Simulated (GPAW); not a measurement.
## KF (Carobbiite): changed settings of a GW run in GPAW

What do changed inputs do to GW on KF (Carobbiite)?

Method: PBE and many-body steps on it, plane waves, in GPAW 26.7.0.

## Step 1: Starting point

The structure is cubic, space group Fm-3m (No. 225). The conventional cell has a = 5.344 Å, b = 5.344 Å, c = 5.344 Å, α = 90.00°, β = 90.00°, γ = 90.00°. Nearest to K lie 6 F at 2.67 Å. F has 6 K at 2.67 Å nearest. Farther neighbours and most contacts between anions are not listed.

Structure file:

```xyz
2
Lattice="0.0000 2.6719 2.6719 2.6719 0.0000 2.6719 2.6719 2.6719 0.0000" Properties=species:S:1:pos:R:3 pbc="T T T"
K     0.0000    0.0000    0.0000
F     2.6719    2.6719    2.6719
```

The cell and positions come from the Crystallography Open Database and are kept as given unless a step says otherwise.

## Step 2: Base

This step: GPAW 26.7.0; G0W0 on PBE, plane waves, PAW.

G0W0 replaces the xc potential by the self-energy, built once from these orbitals. Only a window of levels is corrected, while the sums run over the empty bands that the input names.

Input file run.py:

```python
import json
import numpy as np
from gpaw.mpi import world
from gpaw.response.g0w0 import G0W0

gw = G0W0('full.gpw',
    filename='gw',
    kpts=[0],
    bands=(6, 10),
    ecut=175,
    nbands=200,
    integrate_gamma='WS',
    ppa=True)
gw.calculate()
res = {mode: {k: v for k, v in r.items() if k != 'sigma_eskwn'}
       for mode, r in gw.all_results.items()}

if world.rank == 0:
    with open('result.json', 'w') as f:
        json.dump(res, f, default=lambda x: x.tolist())
```

Started as:

```console
> mpirun -n 4 gpaw python run.py
```

Numbers of over 12 decimals in the logs are rounded to 6 here.

What it wrote:

```text
Using integrator: PointIntegrator
FrequencyGridDescriptor(from 0.000+0.000j to 0.000+27.211j eV, 2 points)
Nonperiodic BCs:  [False False False]
Using integrator: PointIntegrator
FrequencyGridDescriptor(from 0.000+0.000j to 0.000+27.211j eV, 2 points)
Nonperiodic BCs:  [False False False]
  ___  _ _ _
 |   || | | |
 | | || | | |
 |__ ||_____|
 |___|

BZ k-points: Symmetries present (total): 48

  [... matrices ...]
216 k-points: 6 x 6 x 6 Monkhorst-Pack grid + [1/12,1/12,1/12]
16 k-points in the irreducible part of the Brillouin zone
       k-points in crystal coordinates                weights
   0:     0.00000000    0.00000000    0.00000000          1/216
   1:     0.16666667    0.16666667    0.00000000          6/216
   2:     0.16666667    0.16666667    0.16666667          8/216
   3:     0.33333333    0.16666667    0.16666667         12/216
   4:     0.33333333    0.33333333   -0.33333333         12/216
   5:     0.33333333    0.33333333    0.00000000          6/216
   6:     0.33333333    0.33333333    0.16666667         24/216
   7:     0.33333333    0.33333333    0.33333333          8/216
   8:     0.50000000    0.33333333   -0.33333333         24/216
   9:     0.50000000    0.33333333   -0.16666667         12/216
          ...
  15:     0.50000000    0.50000000    0.50000000          4/216

Distributing spins, k-points and bands (1 x 1 x 4) over 4 processes
Number of blocks: 1

Quasi particle states:
k-points (IBZ indices): [0]
Band range: (6, 10)
  [... matrices ...]
Computational parameters:
Plane wave cut-off: 175 eV
Number of bands: 200
Coulomb cutoff: None
Broadening: 0.1 eV

fxc modes: GW
Kernel: RPA
Using Godby-Needs plasmon-pole approximation:
  Fitting energy: i*E0, E0 = 1.000 Hartree
Summing all q:

Calculating screened Coulomb potential
No Coulomb truncation
FrequencyGridDescriptor(from 0.000+0.000j to 0.000+27.211j eV, 2 points)
Removing empty qpoint cache files...

Calculating chi0 body with:
    Ground state adapter containing:
    Number of spins: 1
    Number of kpoints: 216
    Number of irreducible kpoints: 16
    Number of completely occupied states: 8
    Number of partially occupied states: 8
    Occupied states memory: 1.6875 M / cpu

    Linear response parametrization:
    q_c: [1.3877787807814457e-17, 1.3877787807814457e-17, 1.3877787807814457e-17]
    Number of frequency points: 2
    Planewave cutoff: 175.0
    Number of bands: 200
    Number of planewaves: 181
    Broadening (eta): 1e-06
    comm.size: 4
    kncomm.size: 4
    blockcomm.size: 1

    Memory estimate of potentially large arrays:
        chi0_wGG: 0.999786 M / cpu
Integrating chi0 body.

Symmetries of q_c:
    Direct symmetries (Uq -> q): 48
    Indirect symmetries (TUq -> q): 0
In total 48 allowed symmetries.

  [... matrices ...]
16 groups of equivalent kpoints. 92.592593% reduction.

Integral kind: response function
Integrating chi0 head and wings.

Symmetries of q_c:
    Direct symmetries (Uq -> q): 48
    Indirect symmetries (TUq -> q): 0
In total 48 allowed symmetries.

  [... matrices ...]
16 groups of equivalent kpoints. 92.592593% reduction.

Integral kind: response function wings

Calculating chi0 body with:
    Ground state adapter containing:
    Number of spins: 1
    Number of kpoints: 216
    Number of irreducible kpoints: 16
    Number of completely occupied states: 8
    Number of partially occupied states: 8
[... the further q-points ...]

Results:
f:      Occupation numbers
eps:     KS-eigenvalues [eV]
vxc:     KS vxc [eV]
exx:     Exact exchange [eV]
sigma:   Self-energies [eV]
dsigma:  Self-energy derivatives
Z:       Renormalization factors
qp:      QP-energies [eV]

k-point 0 (0): (0.000, 0.000, 0.000)                GW
band       f     eps     vxc     exx   sigma  dsigma       Z      qp
                                                                   GW
   6   1.000  -0.351 -23.011 -30.632   4.632  -0.243   0.805  -2.757
   7   1.000  -0.351 -23.011 -30.632   4.632  -0.243   0.805  -2.757
   8   0.000   5.830  -8.812  -4.829  -2.842  -0.111   0.900   6.857
   9   0.000  10.304 -11.318  -5.387  -3.138  -0.120   0.893  12.798
```

Elapsed: 3.9 min, on 4 MPI ranks of Arm Neoverse V1, shared host; peak memory 1.3 GiB; 16 min of CPU time.

This step gave:

| Item | Value |
| --- | --- |
| G0W0 gap on the points computed | 9.614 eV |
| least direct G0W0 gap on the computed points | 9.614 eV |
| Z at the valence top | 0.8048 |
| Z at the conduction bottom | 0.8997 |
| starting gap on the mesh | 6.182 eV |
| k of the valence top | 0, 0, 0 |
| k of the conduction bottom | 0, 0, 0 |

The gap on the mesh goes from 6.18 eV to 9.61 eV, a correction of +3.43 eV.

## Step 3: Wider window of levels

Edit run.py of step 2 so:

```diff
@@ -8,3 +8,3 @@
     kpts=[0],
-    bands=(6, 10),
+    bands=(2, 12),
     ecut=175,
```

Started as:

```console
> mpirun -n 4 gpaw python run.py
```

What it wrote:

```text
Using integrator: PointIntegrator
FrequencyGridDescriptor(from 0.000+0.000j to 0.000+27.211j eV, 2 points)
Nonperiodic BCs:  [False False False]
Using integrator: PointIntegrator
FrequencyGridDescriptor(from 0.000+0.000j to 0.000+27.211j eV, 2 points)
Nonperiodic BCs:  [False False False]
  ___  _ _ _
 |   || | | |
 | | || | | |
 |__ ||_____|
 |___|

BZ k-points: Symmetries present (total): 48

  [... matrices ...]
216 k-points: 6 x 6 x 6 Monkhorst-Pack grid + [1/12,1/12,1/12]
16 k-points in the irreducible part of the Brillouin zone
       k-points in crystal coordinates                weights
   0:     0.00000000    0.00000000    0.00000000          1/216
   1:     0.16666667    0.16666667    0.00000000          6/216
   2:     0.16666667    0.16666667    0.16666667          8/216
[...]
9:     0.50000000    0.33333333   -0.16666667         12/216
          ...
  15:     0.50000000    0.50000000    0.50000000          4/216

Distributing spins, k-points and bands (1 x 1 x 10) over 4 processes
Number of blocks: 1

Quasi particle states:
k-points (IBZ indices): [0]
Band range: (2, 12)
  [... matrices ...]
Computational parameters:
Plane wave cut-off: 175 eV
Number of bands: 200
Coulomb cutoff: None
Broadening: 0.1 eV

fxc modes: GW
Kernel: RPA
Using Godby-Needs plasmon-pole approximation:
  Fitting energy: i*E0, E0 = 1.000 Hartree
Summing all q:

Calculating screened Coulomb potential
No Coulomb truncation
FrequencyGridDescriptor(from 0.000+0.000j to 0.000+27.211j eV, 2 points)
Removing empty qpoint cache files...

Calculating chi0 body with:
    Ground state adapter containing:
    Number of spins: 1
    Number of kpoints: 216
    Number of irreducible kpoints: 16
    Number of completely occupied states: 8
    Number of partially occupied states: 8
    Occupied states memory: 1.6875 M / cpu

    Linear response parametrization:
    q_c: [1.3877787807814457e-17, 1.3877787807814457e-17, 1.3877787807814457e-17]
    Number of frequency points: 2
    Planewave cutoff: 175.0
    Number of bands: 200
    Number of planewaves: 181
    Broadening (eta): 1e-06
    comm.size: 4
    kncomm.size: 4
    blockcomm.size: 1

    Memory estimate of potentially large arrays:
        chi0_wGG: 0.999786 M / cpu
Integrating chi0 body.

Symmetries of q_c:
    Direct symmetries (Uq -> q): 48
    Indirect symmetries (TUq -> q): 0
In total 48 allowed symmetries.

  [... matrices ...]
16 groups of equivalent kpoints. 92.592593% reduction.

Integral kind: response function
Integrating chi0 head and wings.

Symmetries of q_c:
    Direct symmetries (Uq -> q): 48
    Indirect symmetries (TUq -> q): 0
In total 48 allowed symmetries.

  [... matrices ...]
16 groups of equivalent kpoints. 92.592593% reduction.

Integral kind: response function wings

Calculating chi0 body with:
    Ground state adapter containing:
    Number of spins: 1
    Number of kpoints: 216
    Number of irreducible kpoints: 16
    Number of completely occupied states: 8
    Number of partially occupied states: 8
[... the further q-points ...]

Results:
f:      Occupation numbers
eps:     KS-eigenvalues [eV]
vxc:     KS vxc [eV]
exx:     Exact exchange [eV]
sigma:   Self-energies [eV]
dsigma:  Self-energy derivatives
Z:       Renormalization factors
qp:      QP-energies [eV]

k-point 0 (0): (0.000, 0.000, 0.000)                GW
band       f     eps     vxc     exx   sigma  dsigma       Z      qp
                                                                   GW
   2   1.000  -9.732 -21.327 -28.201   2.604  -0.167   0.857 -13.391
   3   1.000  -9.732 -21.327 -28.201   2.604  -0.167   0.857 -13.391
   4   1.000  -9.732 -21.327 -28.201   2.604  -0.167   0.857 -13.391
[...]
10   0.000  10.304 -11.318  -5.387  -3.138  -0.120   0.893  12.798
  11   0.000  10.304 -11.318  -5.387  -3.138  -0.120   0.893  12.798
```

It took 5.3 min on 4 MPI ranks; peak memory 1.4 GiB.

Numbers from this step:

```yaml
g0w0_gap_on_the_points_computed: 9.614 eV
least_direct_g0w0_gap_on_the_computed_points: 9.614 eV
z_at_the_valence_top: 0.8048
z_at_the_conduction_bottom: 0.8997
starting_gap_on_the_mesh: 6.182 eV
k_of_the_valence_top: 0, 0, 0
k_of_the_conduction_bottom: 0, 0, 0
```

Against G0W0 in GPAW (6×6×6 mesh, 200 bands, screening to 175 eV, Godby-Needs plasmon pole), the gap moves by +0.000 eV.

## Step 4: Treatment of q = 0

Edit run.py of step 3 so:

```diff
@@ -8,6 +8,6 @@
     kpts=[0],
-    bands=(2, 12),
+    bands=(6, 10),
     ecut=175,
     nbands=200,
-    integrate_gamma='WS',
+    integrate_gamma='reciprocal',
     ppa=True)
```

Started as:

```console
> mpirun -n 4 gpaw python run.py
```

What it wrote:

```text
Using integrator: PointIntegrator
FrequencyGridDescriptor(from 0.000+0.000j to 0.000+27.211j eV, 2 points)
Nonperiodic BCs:  [False False False]
Using integrator: PointIntegrator
FrequencyGridDescriptor(from 0.000+0.000j to 0.000+27.211j eV, 2 points)
Nonperiodic BCs:  [False False False]
  ___  _ _ _
 |   || | | |
 | | || | | |
 |__ ||_____|
 |___|

BZ k-points: Symmetries present (total): 48

  [... matrices ...]
216 k-points: 6 x 6 x 6 Monkhorst-Pack grid + [1/12,1/12,1/12]
16 k-points in the irreducible part of the Brillouin zone
[...]
Results:
f:      Occupation numbers
eps:     KS-eigenvalues [eV]
vxc:     KS vxc [eV]
exx:     Exact exchange [eV]
sigma:   Self-energies [eV]
dsigma:  Self-energy derivatives
Z:       Renormalization factors
qp:      QP-energies [eV]

k-point 0 (0): (0.000, 0.000, 0.000)                GW
band       f     eps     vxc     exx   sigma  dsigma       Z      qp
                                                                   GW
   6   1.000  -0.351 -23.011 -30.632   4.514  -0.238   0.808  -2.861
   7   1.000  -0.351 -23.011 -30.632   4.514  -0.238   0.808  -2.861
   8   0.000   5.830  -8.812  -4.829  -2.730  -0.107   0.903   6.962
   9   0.000  10.304 -11.318  -5.387  -3.021  -0.115   0.897  12.914
```

Wall time 3.8 min (4 MPI ranks); peak memory 1.4 GiB.

Numbers from this step:

```
G0W0 gap on the points computed              : 9.824 eV
least direct G0W0 gap on the computed points : 9.824 eV
starting gap on the mesh                     : 6.182 eV
k of the valence top                         : 0, 0, 0
k of the conduction bottom                   : 0, 0, 0
```

Against G0W0 in GPAW (6×6×6 mesh, 200 bands, screening to 175 eV, Godby-Needs plasmon pole), the gap moves by +0.209 eV.

## Step 5: Fewer bands

Edit run.py of step 4 so:

```diff
@@ -10,4 +10,4 @@
     ecut=175,
-    nbands=200,
-    integrate_gamma='reciprocal',
+    nbands=12,
+    integrate_gamma='WS',
     ppa=True)
```

Started as:

```console
> mpirun -n 4 gpaw python run.py
```

What it wrote:

```text
Using integrator: PointIntegrator
FrequencyGridDescriptor(from 0.000+0.000j to 0.000+27.211j eV, 2 points)
Nonperiodic BCs:  [False False False]
Using integrator: PointIntegrator
FrequencyGridDescriptor(from 0.000+0.000j to 0.000+27.211j eV, 2 points)
Nonperiodic BCs:  [False False False]
  ___  _ _ _
 |   || | | |
 | | || | | |
 |__ ||_____|
 |___|

BZ k-points: Symmetries present (total): 48

  [... matrices ...]
216 k-points: 6 x 6 x 6 Monkhorst-Pack grid + [1/12,1/12,1/12]
16 k-points in the irreducible part of the Brillouin zone
       k-points in crystal coordinates                weights
   0:     0.00000000    0.00000000    0.00000000          1/216
   1:     0.16666667    0.16666667    0.00000000          6/216
   2:     0.16666667    0.16666667    0.16666667          8/216
[...]
9:     0.50000000    0.33333333   -0.16666667         12/216
          ...
  15:     0.50000000    0.50000000    0.50000000          4/216

Distributing spins, k-points and bands (1 x 1 x 4) over 4 processes
Number of blocks: 1

Quasi particle states:
k-points (IBZ indices): [0]
Band range: (6, 10)
  [... matrices ...]
Computational parameters:
Plane wave cut-off: 175 eV
Number of bands: 12
Coulomb cutoff: None
Broadening: 0.1 eV

fxc modes: GW
Kernel: RPA
Using Godby-Needs plasmon-pole approximation:
  Fitting energy: i*E0, E0 = 1.000 Hartree
Summing all q:

Calculating screened Coulomb potential
No Coulomb truncation
FrequencyGridDescriptor(from 0.000+0.000j to 0.000+27.211j eV, 2 points)
Removing empty qpoint cache files...

Calculating chi0 body with:
    Ground state adapter containing:
    Number of spins: 1
    Number of kpoints: 216
    Number of irreducible kpoints: 16
    Number of completely occupied states: 8
    Number of partially occupied states: 8
    Occupied states memory: 1.6875 M / cpu

    Linear response parametrization:
    q_c: [1.3877787807814457e-17, 1.3877787807814457e-17, 1.3877787807814457e-17]
    Number of frequency points: 2
    Planewave cutoff: 175.0
    Number of bands: 12
    Number of planewaves: 181
    Broadening (eta): 1e-06
    comm.size: 4
    kncomm.size: 4
    blockcomm.size: 1

    Memory estimate of potentially large arrays:
        chi0_wGG: 0.999786 M / cpu
Integrating chi0 body.

Symmetries of q_c:
    Direct symmetries (Uq -> q): 48
    Indirect symmetries (TUq -> q): 0
In total 48 allowed symmetries.

  [... matrices ...]
16 groups of equivalent kpoints. 92.592593% reduction.

Integral kind: response function
Integrating chi0 head and wings.

Symmetries of q_c:
    Direct symmetries (Uq -> q): 48
    Indirect symmetries (TUq -> q): 0
In total 48 allowed symmetries.

  [... matrices ...]
16 groups of equivalent kpoints. 92.592593% reduction.

Integral kind: response function wings

Calculating chi0 body with:
    Ground state adapter containing:
    Number of spins: 1
    Number of kpoints: 216
    Number of irreducible kpoints: 16
    Number of completely occupied states: 8
    Number of partially occupied states: 8
[... the further q-points ...]

Results:
f:      Occupation numbers
eps:     KS-eigenvalues [eV]
vxc:     KS vxc [eV]
exx:     Exact exchange [eV]
sigma:   Self-energies [eV]
dsigma:  Self-energy derivatives
Z:       Renormalization factors
qp:      QP-energies [eV]

k-point 0 (0): (0.000, 0.000, 0.000)                GW
band       f     eps     vxc     exx   sigma  dsigma       Z      qp
                                                                   GW
   6   1.000  -0.351 -23.011 -30.632   4.606  -0.274   0.785  -2.718
   7   1.000  -0.351 -23.011 -30.632   4.607  -0.274   0.785  -2.717
   8   0.000   5.830  -8.812  -4.829  -1.313  -0.084   0.923   8.294
   9   0.000  10.304 -11.318  -5.387  -1.058  -0.081   0.925  14.814
```

Run time: 19 s. Hardware: 4 MPI ranks; peak memory 1.4 GiB; 74 s of CPU time.

Numbers from this step:

| Quantity | Value |
| --- | --- |
| G0W0 gap on the points computed | 11.01 eV |
| least direct G0W0 gap on the computed points | 11.01 eV |
| Z at the valence top | 0.7849 |
| Z at the conduction bottom | 0.9228 |
| starting gap on the mesh | 6.182 eV |
| k of the valence top | 0, 0, 0 |
| k of the conduction bottom | 0, 0, 0 |

## Step 6: Fit frequency of the plasmon pole

Edit run.py of step 5 so:

```diff
@@ -10,5 +10,6 @@
     ecut=175,
-    nbands=12,
+    nbands=200,
     integrate_gamma='WS',
-    ppa=True)
+    ppa=True,
+    E0=5.0)
 gw.calculate()
```

Started as:

```console
> mpirun -n 4 gpaw python run.py
```

What it wrote:

```text
Using integrator: PointIntegrator
FrequencyGridDescriptor(from 0.000+0.000j to 0.000+5.000j eV, 2 points)
Nonperiodic BCs:  [False False False]
Using integrator: PointIntegrator
FrequencyGridDescriptor(from 0.000+0.000j to 0.000+5.000j eV, 2 points)
Nonperiodic BCs:  [False False False]
  ___  _ _ _
 |   || | | |
 | | || | | |
 |__ ||_____|
 |___|

BZ k-points: Symmetries present (total): 48

  [... matrices ...]
216 k-points: 6 x 6 x 6 Monkhorst-Pack grid + [1/12,1/12,1/12]
16 k-points in the irreducible part of the Brillouin zone
[...]
Results:
f:      Occupation numbers
eps:     KS-eigenvalues [eV]
vxc:     KS vxc [eV]
exx:     Exact exchange [eV]
sigma:   Self-energies [eV]
dsigma:  Self-energy derivatives
Z:       Renormalization factors
qp:      QP-energies [eV]

k-point 0 (0): (0.000, 0.000, 0.000)                GW
band       f     eps     vxc     exx   sigma  dsigma       Z      qp
                                                                   GW
   6   1.000  -0.351 -23.011 -30.632   4.804  -0.291   0.775  -2.533
   7   1.000  -0.351 -23.011 -30.632   4.804  -0.291   0.775  -2.533
   8   0.000   5.830  -8.812  -4.829  -2.717  -0.136   0.880   6.944
   9   0.000  10.304 -11.318  -5.387  -3.033  -0.148   0.871  12.829
```

Run time: 3.7 min. Hardware: 4 MPI ranks; peak memory 1.4 GiB.

Numbers from this step:

```yaml
g0w0_gap_on_the_points_computed: 9.477 eV
least_direct_g0w0_gap_on_the_computed_points: 9.477 eV
starting_gap_on_the_mesh: 6.182 eV
k_of_the_valence_top: 0, 0, 0
k_of_the_conduction_bottom: 0, 0, 0
```

Against G0W0 in GPAW (6×6×6 mesh, 200 bands, screening to 175 eV, Godby-Needs plasmon pole), the gap moves by −0.137 eV.

(Part 1 of 2 ends here.)

[Paths, hosts, dates, memory and timing lines, banners, echoed tables and standing remarks are left out of the program output.]

[Logs are printed without paths, hosts, clocks, repeated set-up lines and the standing remarks that a program may print on its own settings, such as how far it seeks lower states.]

[Runs of the session that timed out or met a known fault of the program may be left out.]

[Hosts, paths, dates, database ids (printed as entryN), source tags and the programs' standing remarks are cut or masked in the printed files.]
